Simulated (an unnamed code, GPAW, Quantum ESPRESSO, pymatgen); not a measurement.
# How much do settings and programs move the PBEsol cell of V3Ge?

The experiment: a structure determination of V3Ge (Zeitschrift fuer Naturforschung, Teil A. Physikalische Chemie, Kosmophysik (2,1947-32,1977) 24 1134 1969; from the Crystallography Open Database) gives coordinates of symmetry Pm-3n and, in the standard setting, a = 4.7800 Å; the temperature isn't stated. The entry comes from a compilation or from a paper whose title names another subject. Of 3 other database entries left by a screen for date, conditions and known doubts (one for each paper, copies merged, outliers from papers on other subjects dropped), 3 agree within 0.3 % on the edges; their volumes differ by -0.8 to +0.3 %. The edges are given to two decimals, so volume errors under about 0.3 % aren't resolved. The runs start from another database entry of the same phase, one of these (a = 4.7750 Å). The calculations give a static lattice, without the thermal and zero-point expansion that the measured cell holds, so a cell somewhat smaller than measured can be the better one. Before PBEsol is judged against this, how far do numerical settings and the program move its result?

Program: the unnamed code. Level of theory: plane-wave DFT, scalar-relativistic, without spin-orbit coupling; levels PBEsol, program as each step says. Results are calculated unless marked as measured.

## (1) Set-up

The structure is cubic, space group Pm-3n (No. 223). The conventional cell has a = 4.775 Å, b = 4.775 Å, c = 4.775 Å, α = 90.00°, β = 90.00°, γ = 90.00°. Nearest to V lie 2 V at 2.39 Å and 4 Ge at 2.67 Å. Nearest to Ge lie 12 V at 2.67 Å. Farther neighbours are not listed.

## (2) PBEsol, the base run

PBEsol is the base level; it sets the cell against which the other runs are read. The cutoff is 420 eV.

Contents of input.yaml:

```yaml
crystal:
  lattice:
    - [4.775, 0.0, 0.0]
    - [0.0, 4.775, 0.0]
    - [0.0, 0.0, 4.775]
  atoms:
    - { symbol: V, position: [0.25, 0.0, 0.5], spin: 2.0 }
    - { symbol: V, position: [0.5, 0.75, 0.0], spin: 2.0 }
    - { symbol: V, position: [0.75, 0.0, 0.5], spin: 2.0 }
    - { symbol: V, position: [0.5, 0.25, 0.0], spin: 2.0 }
    - { symbol: V, position: [0.0, 0.5, 0.75], spin: 2.0 }
    - { symbol: V, position: [0.0, 0.5, 0.25], spin: 2.0 }
    - { symbol: Ge, position: [0.0, 0.0, 0.0] }
    - { symbol: Ge, position: [0.5, 0.5, 0.5] }
magnetization:
  spin_polarized: true
kpoints:
  mp_grid: { grid: [7, 7, 7] }
scf:
  occupations: { method: fermi_dirac, width: 0.05 }
hamiltonian:
  xc: pbesol
  pseudopotentials: { kind: paw, paw: { folder: soft_1 }, xc_functional: pbe }
relax:
  f_tol: 0.01
  max_steps: 60
  cell: { stress_tol: 0.02 }
output:
  forces: true
  stress: true
  write_density: true
  write_potential: true
  elf: true
  volumetric_format: npy
```

Run with:

```bash
$ dft run input.yaml --threads 8 --pin off --max-ram 16384MiB --backend cpu --events-out ev --progress --plain --runs-dir out
```

Numbers of over 12 decimals in the logs are rounded to 6 here.

What it wrote:

```text
Engine: dft, aarch64-unknown-linux-gnu
Pseudopotentials: kind: paw
Pseudopotential: V, paw, valence charge 13, recommended cutoff 420 eV (normal), soft_1/V.paw
Pseudopotential: Ge, paw, valence charge 14, recommended cutoff 420 eV (normal), soft_1/Ge.paw
Functional definition: PBEsol
  exchange = pbesol_x
  correlation = pbesol_c
Crystal: 8 atoms, lattice volume = 108.873 Å³
Basis set: ecut = 420 eV, 2103 PW (Γ), exchange–correlation on 64×64×64 points (8 copies of the dense FFT grid, shifted against one another)
Bands: 71, of which v1, the nominal top of the filled ones, is band 53 counted from 1 (52 counted from 0)
Symmetry: 48 space group operations
Space group: Pm-3n (ITA 223), of the structure as read, at distance tolerance 4.8e-5 Å
Magnetic group: BNS 223.104 (UNI 1606), of the structure as read, at distance tolerance 4.8e-5 Å
k-points: 20 of 343
Non-local potential: V, projectors of the file, l = 0: 3, l = 1: 2, l = 2: 3, l = 3: 1
Non-local potential: Ge, projectors of the file, l = 0: 2, l = 1: 2, l = 2: 3, l = 3: 1
PAW form: soft (Blöchl's): semilocal exchange-correlation on the pseudo side does not see the compensation charge
PAW frozen core: V, regenerated for the run's functional, and the local potential with it (the file was generated under x = pbe(κ = 0.804, μ = 0.219515), c = pbe(β = 0.066725))
PAW frozen core: Ge, regenerated for the run's functional, and the local potential with it (the file was generated under x = pbe(κ = 0.804, μ = 0.219515), c = pbe(β = 0.066725))
PAW one-centre angular grid: V, 590 points (default); XC on 64 Gauss nodes
PAW one-centre angular grid: Ge, 590 points (default); XC on 64 Gauss nodes
Initial density: superposition of atomic densities (chi_scale 0.1, normalization cell)
Starting moments: Σ|m| = 12 μB on 6 of 8 sites
Initial wavefunctions: pseudopotential atomic-orbital guess
Functional: x = pbesol(κ = 0.804, μ = 0.123457), c = pbesol(β = 0.046)
SCF iter   1: F=—  HF=-25817.456124 eV  |F-HF|=—  |Δ(HF+E_count)|=         —  Δρ=8.58e-2 (↑8.58e-2 ↓4.03e-2)  dr2=4.02e0  dr2_m=3.45e0  M=6.694 μB ∫|m|=6.957 μB  β_m=0.30  ethr=3.10e-3  ⟨swp⟩=5.8  Hψ=8784  notcnv=0
Mixer restart at iter 1: flushing history
preconditioner: auto → Kerker (q_TF=auto, 2.716 Å⁻¹)  [metal: Δε(μ)=0.010 eV  Ē_g=12.900 eV  σ=0.050 eV  W_gap=0.05  n_scr=32 (ndim 8)  ℏωp=27.1 eV  f_vac=0.000  D(μ)=7.33/eV (n_scr^D=80)]
spin=Collinear: Kerker preconditioning applied to the charge; magnetization (m = ρ↑ − ρ↓) channel mixes plain (no charge-response kernel on spin).
SCF iter   2: F=—  HF=-25816.955665 eV  |F-HF|=—  |Δ(HF+E_count)|=   5.00e-1  Δρ=5.83e-2 (↑5.83e-2 ↓3.86e-2)  dr2=1.42e0  dr2_m=2.07e0  M=6.171 μB ∫|m|=6.432 μB  β_m=0.63  ethr=3.10e-3  ⟨swp⟩=2.2  Hψ=4132  notcnv=0  defer=221
SCF iter   3: F=—  HF=-25820.718592 eV  |F-HF|=—  |Δ(HF+E_count)|=    3.76e0  Δρ=2.38e-2 (↑2.26e-2 ↓2.38e-2)  dr2=1.73e-1  dr2_m=5.10e-1  M=3.998 μB ∫|m|=4.221 μB  β_m=0.82  ethr=1.34e-3  ⟨swp⟩=2.0  Hψ=4125  notcnv=0  defer=221
SCF iter   4: F=—  HF=-25821.554501 eV  |F-HF|=—  |Δ(HF+E_count)|=         —  Δρ=1.01e-2 (↑1.01e-2 ↓8.01e-3)  dr2=2.95e-2  dr2_m=7.02e-2  M=1.265 μB ∫|m|=1.346 μB  β_m=0.82  ethr=1.63e-4  ⟨swp⟩=3.2  Hψ=5520  notcnv=0  defer=206
Mixer restart at iter 4: flushing history
SCF iter   5: F=—  HF=-25821.759959 eV  |F-HF|=—  |Δ(HF+E_count)|=   2.05e-1  Δρ=6.64e-3 (↑6.64e-3 ↓4.49e-3)  dr2=1.26e-2  dr2_m=2.91e-2  M=0.880 μB ∫|m|=0.926 μB  β_m=0.87  ethr=2.78e-5  ⟨swp⟩=2.5  Hψ=5098  notcnv=0  defer=306
SCF iter   6: F=—  HF=-25821.780294 eV  |F-HF|=—  |Δ(HF+E_count)|=   2.03e-2  Δρ=2.34e-3 (↑1.70e-3 ↓2.34e-3)  dr2=2.14e-3  dr2_m=3.19e-3  M=0.351 μB ∫|m|=0.363 μB  β_m=0.87  ethr=1.19e-5  ⟨swp⟩=2.3  Hψ=4963  notcnv=0  defer=306
SCF iter   7: F=—  HF=-25821.779985 eV  |F-HF|=—  |Δ(HF+E_count)|=   3.09e-4  Δρ=1.36e-3 (↑5.77e-4 ↓1.36e-3)  dr2=1.76e-3  dr2_m=6.69e-4  M=0.186 μB ∫|m|=0.190 μB  β_m=0.90  ethr=2.02e-6  ⟨swp⟩=2.0  Hψ=4371  notcnv=0  defer=306
SCF iter   8: F=—  HF=-25821.782871 eV  |F-HF|=—  |Δ(HF+E_count)|=   2.89e-3  Δρ=6.07e-4 (↑4.57e-4 ↓6.07e-4)  dr2=1.68e-4  dr2_m=2.59e-4  M=0.119 μB ∫|m|=0.123 μB  β_m=0.95  ethr=1.66e-6  ⟨swp⟩=2.0  Hψ=4027  notcnv=0  defer=306
SCF iter   9: F=—  HF=-25821.782831 eV  |F-HF|=—  |Δ(HF+E_count)|=   4.03e-5  Δρ=4.27e-4 (↑1.34e-4 ↓4.27e-4)  dr2=2.33e-4  dr2_m=5.42e-5  M=0.052 μB ∫|m|=0.054 μB  β_m=0.87  ethr=1.59e-7  ⟨swp⟩=2.0  Hψ=4765  notcnv=0  defer=306
SCF iter  10: F=—  HF=-25821.782780 eV  |F-HF|=—  |Δ(HF+E_count)|=   5.08e-5  Δρ=9.53e-5 (↑9.53e-5 ↓5.91e-5)  dr2=4.85e-6  dr2_m=4.80e-6  M=0.018 μB ∫|m|=0.019 μB  β_m=0.92  ethr=1.59e-7  ⟨swp⟩=2.1  Hψ=4566  notcnv=0  defer=306
SCF iter  11: F=—  HF=-25821.782795 eV  |F-HF|=—  |Δ(HF+E_count)|=   1.54e-5  Δρ=1.44e-5 (↑1.44e-5 ↓9.42e-6)  dr2=1.18e-7  dr2_m=1.01e-7  M=0.003 μB ∫|m|=0.003 μB  β_m=0.96  ethr=4.58e-9  ⟨swp⟩=2.0  Hψ=4777  notcnv=0  defer=306
SCF iter  12: F=—  HF=-25821.782795 eV  |F-HF|=—  |Δ(HF+E_count)|=   1.15e-7  Δρ=3.28e-6 (↑3.28e-6 ↓3.09e-6)  dr2=4.85e-9  dr2_m=8.21e-9  M=0.001 μB ∫|m|=0.001 μB  β_m=0.98  ethr=1.12e-10  ⟨swp⟩=2.0  Hψ=4994  notcnv=0  defer=306
SCF iter  13: F=—  HF=-25821.782795 eV  |F-HF|=—  |Δ(HF+E_count)|=   2.20e-9  Δρ=2.99e-7 (↑2.99e-7 ↓2.22e-7)  dr2=2.12e-10  dr2_m=9.26e-12  M=0.000 μB ∫|m|=0.000 μB  β_m=0.99  ethr=4.58e-12  ⟨swp⟩=2.0  Hψ=4741  notcnv=0  defer=306
SCF iter  14: F=-25821.782795 eV  HF=-25821.782795 eV  |F-HF|=2.18e-11  |Δ(HF+E_count)|=  6.55e-11  Δρ=1.16e-7 (↑1.16e-7 ↓1.03e-7)  dr2=4.82e-11  dr2_m=9.71e-13  M=0.000 μB ∫|m|=0.000 μB  ethr=1.00e-12  ⟨swp⟩=3.2  Hψ=10166  notcnv=0
WARN: the starting moments were not kept: the SCF closed with an absolute magnetisation of 1.6e-5 μB, where they sum to 12 μB in size (6 sites). That is at most 0.1 of that sum. Measured as dr2_m measures the in/out step, that magnetisation stands 2.2e-11 eV from none, at or under the dr2_threshold of 1.0e-7 eV: it is no larger than a step whose dr2_m would equal this threshold. The system may hold no moment; this SC [...]
SCF 1 converged in 14 iterations: F = -25821.782795 eV  dr2 = 4.82e-11
  greatest PAW one-centre occupation: 1.000 electrons in one spin orbital (limit 2), on the V atom at site 3 (counted from 0), in its partial waves of l = 0
relax step   1: F+E_penalty+E_count = -25821.78279549 eV  Δ(F+E_penalty+E_count) = +0.000e0 eV  max|allowed force component| = 2.371e-17 eV/Å  Δτ_max = 0.0000 Å  P = -8.072 GPa  Ω = 108.873 Å³  (14 SCF iters, dr2 threshold 1.00e-7 eV, accepted)
[...]
relax step   2: F+E_penalty+E_count = -25821.90716609 eV  Δ(F+E_penalty+E_count) = -1.244e-1 eV  max|allowed force component| = 4.626e-17 eV/Å  Δτ_max = 0.0000 Å  P = +1.571 GPa  Ω = 103.380 Å³  energy of the carried Pulay correction = +5.454e-3 eV  (11 SCF iters, dr2 threshold 8.00e-7 eV, accepted)
[...]
relax step   3: F+E_penalty+E_count = -25821.91016853 eV  Δ(F+E_penalty+E_count) = -3.002e-3 eV  max|allowed force component| = 2.284e-17 eV/Å  Δτ_max = 0.0000 Å  P = -0.111 GPa  Ω = 104.237 Å³  energy of the carried Pulay correction = +4.585e-3 eV  (9 SCF iters, dr2 threshold 8.00e-7 eV, accepted)
[...]
relax step   4: F+E_penalty+E_count = -25821.91024591 eV  Δ(F+E_penalty+E_count) = -7.739e-5 eV  max|allowed force component| = 5.161e-17 eV/Å  Δτ_max = 0.0000 Å  P = -0.001 GPa  Ω = 104.180 Å³  energy of the carried Pulay correction = +4.642e-3 eV  (8 SCF iters, dr2 threshold 3.07e-8 eV, accepted)
[...]
relax step   5: F+E_penalty+E_count = -25821.90577039 eV  Δ(F+E_penalty+E_count) = +4.476e-3 eV  max|allowed force component| = 5.927e-17 eV/Å  Δτ_max = 0.0000 Å  P = -0.006 GPa  Ω = 104.180 Å³  stress off target by 5.87e-3 GPa  SCF on the basis re-selected at this cell (its energy is not comparable with the rows above)  (9 SCF iters)
basis re-selected at this cell: Δ(F+E_penalty+E_count) = +4.476e-3 eV, ΔP = -0.005 GPa vs the last step (what re-selecting the basis moved, of the pressure what is left beyond the Pulay correction that the steps carried, after the strain that the cell walked since its last selection, with what the two solves' SCF thresholds leave and, on support functions, any second-order correction that the steps lacked; it is no m [...]
SCF converged after 9 iterations
Magnetization: 0.0000 μB (53.0000 up, 53.0000 down)
Absolute magnetization: 0.0000 μB (∫|ρ↑−ρ↓|, with the PAW one-centre terms)
Spin contamination: 0.0000 ħ² per cell (⟨S²⟩ above its minimum at these occupations)
Per-site moments (μB) at R_I (Å): [(1.1874606211906096e-6, 0.970485), (1.1874606211017363e-6, 0.970485), (1.1874606210230988e-6, 0.970485), (1.1874606210340546e-6, 0.970485), (1.1874606210542754e-6, 0.970485), (1.1874606210451598e-6, 0.970485), (-2.5944521280050607e-8, 1.085036), (-2.594452117649906e-8, 1.085036)]
Free energy (F): -25821.905770 eV
Harris-Foulkes:  -25821.905770 eV  (|F-HF|=7.28e-12)
Internal energy: -25821.794464 eV  (E = F + TS)
E sigma→0 (E₀):  -25821.850117 eV
Entropy (-TS):   -0.111306 eV (-13.913 meV/atom)
Fermi energy:    17.028427 eV
--- Per-component energies (eV) ---
  E_band       = -883.219105
  E_kinetic    = 1974.761757
  E_local      = -9016.906529  (includes V_loc(G=0)·N_el)
  E_nonlocal   = 946.036315
  E_hartree    = 4046.108369
  E_xc         = -834.618717
  E_vxc        = -1010.554354  (∫ρ·V_xc dr)
  E_paw        = -10547.247315  (= ΣΔE_a)
  E_vpaw       = -1868.778004  (= ΣTr[D̂ρ^β])
  E_aug_tail   = 0.004992  (compensation charges beyond the density's cutoff)
  E_ewald      = -12392.667288
  E_core_change = 2.733952  (= ΣΔE_core)
  E_smearing   = -0.111306  (= −TS)
  E_closure    = -0.000000  (closes the sum)
  Σ components = -25821.905770   (vs F -25821.905770, Δ=0.00e0)
--- Forces (eV/Å), atoms counted from 1 ---
  atom   1  V      0.00000000     0.00000000    -0.00000000
  atom   2  V     -0.00000000     0.00000000    -0.00000000
  atom   3  V     -0.00000000    -0.00000000     0.00000000
  atom   4  V      0.00000000    -0.00000000     0.00000000
  atom   5  V     -0.00000000    -0.00000000     0.00000000
  atom   6  V      0.00000000     0.00000000    -0.00000000
  atom   7  Ge     0.00000000     0.00000000    -0.00000000
  atom   8  Ge     0.00000000    -0.00000000     0.00000000
  max |Σ_I F_I| component: 2.54e-17 eV/Å
--- Stress (GPa, compression-positive) ---
       -0.005867      -0.000000      -0.000000
       -0.000000      -0.005867       0.000000
       -0.000000       0.000000      -0.005867
  P = ⅓ Tr σ = -0.0059 GPa (-0.059 kbar)
--- Band table (eV; the first three rows and the last of 40) ---
  k-point 0 ↑: bands = [... 49 lower, 16.5036, 16.5036, 16.5036, 16.9827, 16.9827, 18.9630, 18.9630, 18.9630, ... 14 higher]
  k-point 1 ↑: bands = [... 49 lower, 16.4991, 16.5234, 16.5234, 17.0052, 17.0253, 18.8056, 18.9136, 18.9136, ... 14 higher]
  k-point 2 ↑: bands = [... 49 lower, 16.4726, 16.4785, 16.4785, 16.9891, 16.9998, 18.2640, 18.8374, 18.8374, ... 14 higher]
  k-point 19 ↓: bands = [... 49 lower, 16.8250, 16.9601, 17.0710, 17.0710, 17.0821, 17.1908, 17.1908, 17.4186, ... 14 higher]
--- Relaxed structure (4 steps of the walk, 4 accepted, 1 SCFs on fresh bases) ---
  F+E_penalty+E_count = -25821.90577039 eV   max|allowed force component| = 5.927e-17 eV/Å   (the final SCF, on the basis selected at the relaxed cell)
  cell:  # Å, volume = 104.1802 Å³
    - [4.705383, 0, 0]
    - [0, 4.705383, 0.0]
    - [0, 0, 4.705383]
  atoms:
    - { symbol: V, position: [0.25, 0, 0.5] }
    - { symbol: V, position: [0.5, 0.750000, 0] }
    - { symbol: V, position: [0.750000, 0, 0.5] }
    - { symbol: V, position: [0.5, 0.25, 0] }
    - { symbol: V, position: [0, 0.5, 0.750000] }
    - { symbol: V, position: [0, 0.5, 0.25] }
    - { symbol: Ge, position: [0, 0, 0] }
    - { symbol: Ge, position: [0.5, 0.5, 0.5] }
```

Wall time 23 s (8 threads of Arm Neoverse V1, shared host); peak memory 0.83 GiB; 2.9 min of CPU time.

The PAW files were generated with PBE; the program regenerates their frozen core and local potential for this functional.

The steps of the relaxation:

```csv
step,energy less that of the first step (eV),largest force component (eV/Å),pressure (GPa),volume (Å³)
1,0.0000,0.0000,-8.07,108.87
2,-0.1244,0.0000,1.57,103.38
3,-0.1274,0.0000,-0.11,104.24
4,-0.1275,0.0000,0.00,104.18
5*,-0.1230,0.0000,-0.01,104.18
```

Relaxation steps marked * repeat the geometry before them on a plane-wave basis chosen anew for their cell, so energy and pressure can jump there.

The run keeps the 48 symmetry operations that it works with, so distortions that break them were not tested.

```csv
"conventional cell, symmetrised",before,after,change
a (Å),4.775,4.705,-1.5 %
b (Å),4.775,4.705,-1.5 %
c (Å),4.775,4.705,-1.5 %
volume (Å³/atom),13.61,13.02,-4.3 %
```

The relaxed structure:

```
V Ge
1.0
     4.70538    0.00000    0.00000
     0.00000    4.70538    0.00000
     0.00000    0.00000    4.70538
V Ge
6 2
Direct
  0.25000 0.00000 0.50000
  0.50000 0.75000 0.00000
  0.75000 0.00000 0.50000
  0.50000 0.25000 0.00000
  0.00000 0.50000 0.75000
  0.00000 0.50000 0.25000
  0.00000 0.00000 0.00000
  0.50000 0.50000 0.50000
```

Conventional cell: a = 4.7054 Å (-1.56 %); volume 13.023 Å³ an atom; the starting moments died out.

PBEsol: volume error -4.6 %.

## (3) PBEsol, cutoff 600 eV

This run takes the base input with another plane-wave cutoff. Stress converges more slowly with the basis than energy does, so cells feel a low cutoff first.

input.yaml, as its differences from that of step 2:

```diff
@@ -30,5 +30,3 @@
   stress: true
-  write_density: true
-  write_potential: true
-  elf: true
-  volumetric_format: npy
+basis:
+  ecutwfc: 600
```

What it wrote:

```text
[...]
Crystal: 8 atoms, lattice volume = 108.873 Å³
Basis set: ecut = 600 eV, 3695 PW (Γ), exchange–correlation on 80×80×80 points (8 copies of the dense FFT grid, shifted against one another)
Bands: 71, of which v1, the nominal top of the filled ones, is band 53 counted from 1 (52 counted from 0)
Symmetry: 48 space group operations
[...]
- [4.704860, 0, 0]
    - [0, 4.704860, 0]
    - [0, 0, 4.704860]
  atoms:
    - { symbol: V, position: [0.25, 0, 0.5] }
    - { symbol: V, position: [0.5, 0.750000, 0] }
    - { symbol: V, position: [0.750000, 0, 0.5] }
    - { symbol: V, position: [0.5, 0.25, 0] }
    - { symbol: V, position: [0, 0.5, 0.750000] }
    - { symbol: V, position: [0, 0.5, 0.25] }
    - { symbol: Ge, position: [0, 0, 0] }
    - { symbol: Ge, position: [0.5, 0.5, 0.5] }
[key lines of the parts left out:]
SCF converged after 8 iterations
Magnetization: 0.0000 μB (53.0000 up, 53.0000 down)
Free energy (F): -25821.927761 eV
Fermi energy:    17.032938 eV
P = ⅓ Tr σ = -0.0012 GPa (-0.012 kbar)
```

It took 35 s on 8 threads; peak memory 1.1 GiB.

Conventional cell: a = 4.7049 Å (-1.57 %); volume 13.018 Å³ an atom; the starting moments died out.

PBEsol, cutoff 600 eV: volume error -4.6 %, against -4.6 % for PBEsol; the edges move by 0.01 % at most.

## (4) PBEsol, k-mesh 9×9×9

This run takes the base input with another k-mesh, to see whether the cell has converged in Brillouin-zone sampling.

input.yaml, as its differences from that of step 3:

```diff
@@ -17,3 +17,3 @@
 kpoints:
-  mp_grid: { grid: [7, 7, 7] }
+  mp_grid: { grid: [9, 9, 9] }
 scf:
@@ -30,3 +30 @@
   stress: true
-basis:
-  ecutwfc: 600
```

What it wrote:

```text
[...]
Crystal: 8 atoms, lattice volume = 108.873 Å³
Basis set: ecut = 420 eV, 2103 PW (Γ), exchange–correlation on 64×64×64 points (8 copies of the dense FFT grid, shifted against one another)
Bands: 71, of which v1, the nominal top of the filled ones, is band 53 counted from 1 (52 counted from 0)
Symmetry: 48 space group operations
[...]
- [4.705041, 0, 0]
    - [0, 4.705041, 0]
    - [0, 0, 4.705041]
  atoms:
    - { symbol: V, position: [0.25, 0, 0.5] }
    - { symbol: V, position: [0.5, 0.750000, 0] }
    - { symbol: V, position: [0.750000, 0, 0.5] }
    - { symbol: V, position: [0.5, 0.25, 0] }
    - { symbol: V, position: [0, 0.5, 0.750000] }
    - { symbol: V, position: [0, 0.5, 0.25] }
    - { symbol: Ge, position: [0, 0, 0] }
    - { symbol: Ge, position: [0.5, 0.5, 0.5] }
[key lines of the parts left out:]
SCF converged after 9 iterations
Magnetization: 0.0000 μB (53.0000 up, 53.0000 down)
Free energy (F): -25821.908720 eV
Fermi energy:    17.032049 eV
P = ⅓ Tr σ = -0.0048 GPa (-0.048 kbar)
```

Elapsed: 36 s, on 8 threads; peak memory 0.94 GiB; 4.6 min of CPU time.

Conventional cell: a = 4.7050 Å (-1.57 %); volume 13.020 Å³ an atom; the starting moments died out.

PBEsol, k-mesh 9×9×9: volume error -4.6 %, against -4.6 % for PBEsol; the edges move by 0.01 % at most.

(Continued in part 2 of 2.)

[Logs are printed without paths, hosts, clocks, repeated set-up lines and the standing remarks that a program may print on its own settings, such as how far it seeks lower states.]

[Hosts, paths, dates, database ids (printed as entryN), source tags and the programs' standing remarks are cut or masked in the printed files.]

[Quantum ESPRESSO's closing line is left out.]

[This study's Quantum ESPRESSO runs used version 7.5.]
